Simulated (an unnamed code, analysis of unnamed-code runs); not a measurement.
**V_O (F centre) in Li2O (Fm-3m): charge-transition levels and formation energies**

Wanted: the transition levels of a vacancy in Li2O (Fm-3m), from a cell of 96 host atoms with 1 O taken out.

Method: place-levels on PBEsol runs: charge-transition levels and formation energies with image-charge correction and potential alignment at the atomic sites, in the unnamed code.

## Step 1: The structure

The cell holds 95 atoms: 64 Li and 31 O. Cell: a = 9.160 Å, b = 9.160 Å, c = 9.160 Å, α = 90.0°, β = 90.0°, γ = 90.0°. It derives from Li2O (space group Fm-3m). Nearest the centre at fractional (0.500, 0.500, 0.500): Li4 at 1.98 Å, Li20 at 1.98 Å, Li31 at 1.98 Å, Li54 at 1.98 Å, Li39 at 1.98 Å, Li62 at 1.98 Å, Li73 at 1.98 Å, Li89 at 1.98 Å.

The host's dielectric constants go in as inputs: 2.93 for the electrons alone, 6.74 with the ions, computed on the host (DFPT, PBEsol, on the LDA cell), and a cell off the functional's own equilibrium shifts the ionic part.

The cell's shortest repeat is 9.2 Å.

## Step 2: Charge states

Levels follow from differences of total energies between charge states, each relaxed by itself.

Each atom starts 0.05 Å or so off its site in a random direction: a symmetric start keeps its symmetry, and would miss off-centre moves and Jahn–Teller distortions. Forces are taken at the zone centre alone. The cell holds 1 electron fewer than the neutral one, with a uniform background that keeps it neutral on the whole. The electron count is odd, so at least one spin is unpaired; this run locks the moment at 1 μB.

The sampling was tested on the host first: at the k-points planned (1x1x1 Gamma-centred) its energy lies 0.002 eV an atom from the dense-mesh value, under the bound of 0.02 eV set for this test; that bounds the host's error, not the defect's.

One of the inputs; charge, spin and start change from state to state.

qp1_M1.relax_smeared/input.yaml reads:

```yaml
crystal:
  lattice:
    - [4.5798872, 0.0, 0.0]
    - [0.0, 4.5798872, 0.0]
    - [0.0, 0.0, 4.5798872]
  atoms:
    - { symbol: Li, position: [0.25, 0.25, 0.75] }
    - { symbol: Li, position: [0.25, 0.75, 0.25] }
    - { symbol: Li, position: [0.75, 0.25, 0.25] }
    - { symbol: Li, position: [0.75, 0.75, 0.75] }
    - { symbol: Li, position: [0.25, 0.25, 0.25] }
    - { symbol: Li, position: [0.25, 0.75, 0.75] }
    - { symbol: Li, position: [0.75, 0.25, 0.75] }
    - { symbol: Li, position: [0.75, 0.75, 0.25] }
    - { symbol: O, position: [0.0, 0.0, 0.0] }
    - { symbol: O, position: [0.0, 0.5, 0.5] }
    - { symbol: O, position: [0.5, 0.0, 0.5] }
    - { symbol: O, position: [0.5, 0.5, 0.0] }
  supercell: [2, 2, 2]
  defects: [{ vacancy: 92 }]
total_charge: 1
basis:
  ecutwfc: 420
  xc_grid: 2
hamiltonian:
  xc: pbesol
kpoints:
  mp_grid: { grid: [1, 1, 1] }
magnetization:
  spin_polarized: true
  initial_magnetization: 1
  spin_locking: { lock_magnetization: hard }
scf:
  occupations: { method: fermi_dirac, width: 0.01 }
  max_iter: 100
output:
  forces: true
  charged_corrections: { epsilon: 2.93, static_epsilon: 6.74 }
relax:
  f_tol: 0.01
  max_steps: 80
  random_displacement: { amplitude: 0.05, seed: 7 }
checkpoint:
  write: "../qp1_M1.relax_smeared.run"
  compress: false
  write_wavefunctions: true
  write_every: 100000
```

Launch:

```console
dft run input.yaml --threads 4 --pin off --max-ram 7536MiB --backend cpu --events-out ev --progress --plain --runs-dir out
```

The run of this state that the levels use, under PBEsol:

qp1_M1.point/input.yaml reads:

```yaml
crystal:
  checkpoint: "../qp1_M1.relax_smeared.run"
  host: checkpoint
total_charge: 1
basis:
  ecutwfc: 420
  xc_grid: 2
hamiltonian:
  xc: pbesol
kpoints:
  mp_grid: { grid: [1, 1, 1] }
magnetization:
  spin_polarized: true
  initial_magnetization: 1
  spin_locking: { lock_magnetization: hard }
scf:
  occupations: { method: fermi_dirac, width: 0.01 }
  max_iter: 100
output:
  forces: true
  eigenvalues: true
  charged_corrections:
    epsilon: 2.93
    static_epsilon: 6.74
    defect_position: [0.5, 0.5, 0.5]
  eigenstates: { localisation: true }
  populations: true
  efg: {}
  band_densities: [{ bands: [v1, v1] }, { bands: [c1, c1] }]
  write_density: true
  write_potential: true
  volumetric_format: npy
checkpoint:
  read: "../qp1_M1.relax_smeared.run"
  write: "../qp1_M1.point.run"
  compress: false
  write_wavefunctions: false
  write_every: 100000
```

Relaxations under PBEsol at the zone centre alone; times on 4 threads of Arm Neoverse V1, shared host:

| charge | moment (μB) | occupations | outcome | steps | largest displacement against the far atoms (Å) | time |
| --- | --- | --- | --- | --- | --- | --- |
| +1 | 1 | fermi-dirac | converged | 4 | 0.17 | 45 s |
| 0 | 0 | fermi-dirac | converged | 4 | 0.09 | 22 s |

Single points under PBEsol at the zone centre alone; times on 4 threads of Arm Neoverse V1, shared host:

| charge | moment (μB) | occupations | outcome | time |
| --- | --- | --- | --- | --- |
| +1 | 1 | fermi-dirac | converged | 21 s |
| 0 | 0 | fermi-dirac | converged | 5.1 s |

Distances (Å) from the ideal centre to the nearest atoms after relaxation with PBEsol:

| charge | moment (μB) | 1. | 2. | 3. | 4. | 5. | 6. |
| --- | --- | --- | --- | --- | --- | --- | --- |
| 0 | 0 | Li 2.07 | Li 2.07 | Li 2.07 | Li 2.07 | Li 2.07 | Li 2.07 |
| +1 | 1 | Li 2.15 | Li 2.15 | Li 2.16 | Li 2.16 | Li 2.16 | Li 2.16 |

## Step 3: Placing the levels, PBEsol

A charged cell interacts with its images and the background, and its potential has another zero than the host's. place-levels removes the first by a point-charge model, screened by the static dielectric constant since the ions have relaxed around the charge, and the second by comparing potentials at atoms far from the defect.

The host is a run of the defect-free crystal in the same cutoffs, grids and k-points, so that basis and sampling errors cancel in part in the differences. Its band edges come from a run of the primitive cell that searches the zone for them. The host is run in a cell of 12 atoms on a matching mesh. Chemical potentials are energies per atom of O (O2 molecule), run with the same functional and cutoff.

levels.point.yaml reads:

```yaml
host:
  run: host.point.run
  levels_from: { run: edges.point.run }
states: [qp1_M1.point.run, q0.point.run]
geometry_from:
  qp1_M1.point.run: qp1_M1.relax_smeared.run
  q0.point.run: q0.relax_smeared.run
chemical_potentials:
  O:
    energy: -558.282649
    dataset: "<sha256 of the dataset>"
epsilon: 2.93
static_epsilon: 6.74
vertical:
  - { from: qp1_M1.point.run, to: qp1_M1.point_neutral.run }
```

Launch:

```console
dft place-levels levels.point.yaml -- --threads 4 --pin off --max-ram 7536MiB
```

Numbers of over 12 decimals in the logs are rounded to 6 here.

What it wrote:

```text
[... repeated set-up lines and file paths are left out, and long positions are rounded to six places ...]
(+1/0) 2.378 eV above the valence edge, 2.501 eV under the conduction edge
formation energy of charge +1: +4.134 eV with the Fermi level at the valence edge
formation energy of charge 0: +6.512 eV with the Fermi level at the valence edge
vertical +1 to 0: no energy, since no alignment is typed
  the change from vertical[0].from (qp1_M1.point.run) to vertical[0].to (qp1_M1.point_neutral.run): by its potential at epsilon 2.93 it stands at 0.500 0.500 0.500, with an rms radius of about 2.0 Å (1.2 1.2 1.2 Å across the planes of the cell's vectors); [...]
  edges by pbesol of host.levels_from (edges.point.run), its mesh sampled to repeats of 32.38 Å (the valence edge -0.009 eV and the conduction edge -0.004 eV from those of the host's own run), gap 4.879 eV; the host is sampled to repeats of 9.16 Å
  the defect's cells are sampled to repeats of 9.16 Å, like sampling
  charge +1: -30476.5407 eV with its correction of +0.217 eV, at epsilon 6.74, aligned at sites: -0.1138 eV, mean over 51 atomic sites at or beyond 4.58 Å from the defect at [0.5000, 0.5000, 0.5000], with +0.000000 for the charge's moments and without [...]
  charge 0: +0.000 eV for its dipole among its images, +0.000 omitted
  of states[0] (qp1_M1.point.run): its only k-point is the zone centre, where a defect's energies can be off by tenths of an eV or more: see "From the zone centre to a mesh" in the quickstart
  of states[1] (q0.point.run): its only k-point is the zone centre, where a defect's energies can be off by tenths of an eV or more: see "From the zone centre to a mesh" in the quickstart
  of vertical[0].from (qp1_M1.point.run): its only k-point is the zone centre, where a defect's energies can be off by tenths of an eV or more: see "From the zone centre to a mesh" in the quickstart
  of vertical[0].to (qp1_M1.point_neutral.run): its only k-point is the zone centre, where a defect's energies can be off by tenths of an eV or more: see "From the zone centre to a mesh" in the quickstart
```

Wall time 0.28 s (4 threads of Arm Neoverse V1, shared host).

Levels between the charges placed, in eV above the valence top:

|  | gap (eV) | (+1/0) |
| --- | --- | --- |
| PBEsol | 4.88 | 2.38 |

Corrections by state:

| charge | moment (μB) | image terms and alignment (eV) | band filling (eV) | ε used | over the lowest of its charge, as the program ranks them, band filling apart (eV) |
| --- | --- | --- | --- | --- | --- |
| +1 | 1.0 | 0.217 | - | 6.74 | 0.000 |
| 0 | 0.0 | 0.000 | - | - | 0.000 |

The charged structures listed were also run neutral, and place-levels reads from each pair, by the potential or the spins, how wide the charge is by which they differ; that can be the carrier of either run.

| charge | rms radius (Å) | spread where it is widest against the cell (Å) | wide from (Å) | reading |
| --- | --- | --- | --- | --- |
| +1 | 2.0 | 1.18 | 1.59 | narrow |

The neutral runs of these pairs need not share the spin of the lowest neutral state, and very wide values only mean spread over the cell.

From the program's caveats on the states, each cut to its opening words:

- charge +1 (1 μB), 0: its only k-point is the zone centre, where a defect's energies can be off by tenths of an eV or more

The host's formation energy from the elements is -1.868 eV per atom; it sets how far the chemical potentials can move.

Limit set by the element alone; other compounds of these elements are not counted. Chemical potentials from the elements' reference states: Li 0.00 eV, O -5.60 eV. Formation energy by charge state (Li-rich; gap 4.88 eV):

| charge | at valence top (eV) | at conduction bottom (eV) | correction included (eV) |
| --- | --- | --- | --- |
| +1 | -1.47 | 3.41 | 0.22 |
| 0 | 0.91 | 0.91 | 0.00 |

(Fermi level (eV), lowest formation energy (eV)): (0.00, -1.47), (0.44, -1.03), (0.89, -0.58), (1.33, -0.14), (1.77, 0.30), (2.22, 0.74), (2.66, 0.91), (3.11, 0.91), (3.55, 0.91), (3.99, 0.91), (4.44, 0.91), (4.88, 0.91)

Limit set by the element alone; other compounds of these elements are not counted. Chemical potentials from the elements' reference states: O 0.00 eV, Li -2.80 eV. Formation energy by charge state (O-rich; gap 4.88 eV):

| charge | at valence top (eV) | at conduction bottom (eV) | correction included (eV) |
| --- | --- | --- | --- |
| +1 | 4.13 | 9.01 | 0.22 |
| 0 | 6.51 | 6.51 | 0.00 |

```
Fermi level (eV)  lowest formation energy (eV)
            0.00                          4.13
            0.44                          4.58
            0.89                          5.02
            1.33                          5.46
            1.77                          5.91
            2.22                          6.35
            2.66                          6.51
            3.11                          6.51
            3.55                          6.51
            3.99                          6.51
            4.44                          6.51
            4.88                          6.51
```

## Step 4: What came out

- gap of the host: 4.88 eV (PBEsol)
- level (plus 1/0): 2.38 eV above the valence top
- lowest of the charges placed, just above the valence top (0.02 eV): +1
- lowest of the charges placed, just below the conduction bottom (0.02 eV): 0
- lowest formation energy at mid-gap of the charges run, Li-rich: 0.91 eV
- lowest formation energy at mid-gap of the charges run, O-rich: 6.51 eV

In words: Of the charges placed (0 and +1), the lowest changes at 2.38 eV (+1/0) above the valence top, in a gap of 4.88 eV. Charges above +1 and below 0 were not placed, so these runs say nothing of levels that involve them. States placed: +1 at 1 μB; 0 at 0 μB. Other spin states or structures, where not listed, weren't placed. Limits: sampling at the zone centre alone can move energies of charged and open-shell states by tenths of an eV or more in cells of this size; PBEsol makes the gap too small and tends to spread out bound carriers; where a gas molecule sets a chemical potential or the host's formation energy, its binding is uncorrected.

[Logs are printed without paths, hosts, clocks, repeated set-up lines and the standing remarks that a program may print on its own settings, such as how far it seeks lower states.]

[Hosts, paths, dates, database ids (printed as entryN), source tags and the programs' standing remarks are cut or masked in the printed files.]

[Where a table of states has a column of steps, it counts the stored structures, which are thinned; the runs took as many ionic steps or more.]

[A defect's name tells the site on which it was built; relaxed atoms can leave that site.]

[For some hosts the program warned that the k-mesh of the response run may be too coarse for force constants and the static dielectric constant; such warnings are not shown here.]
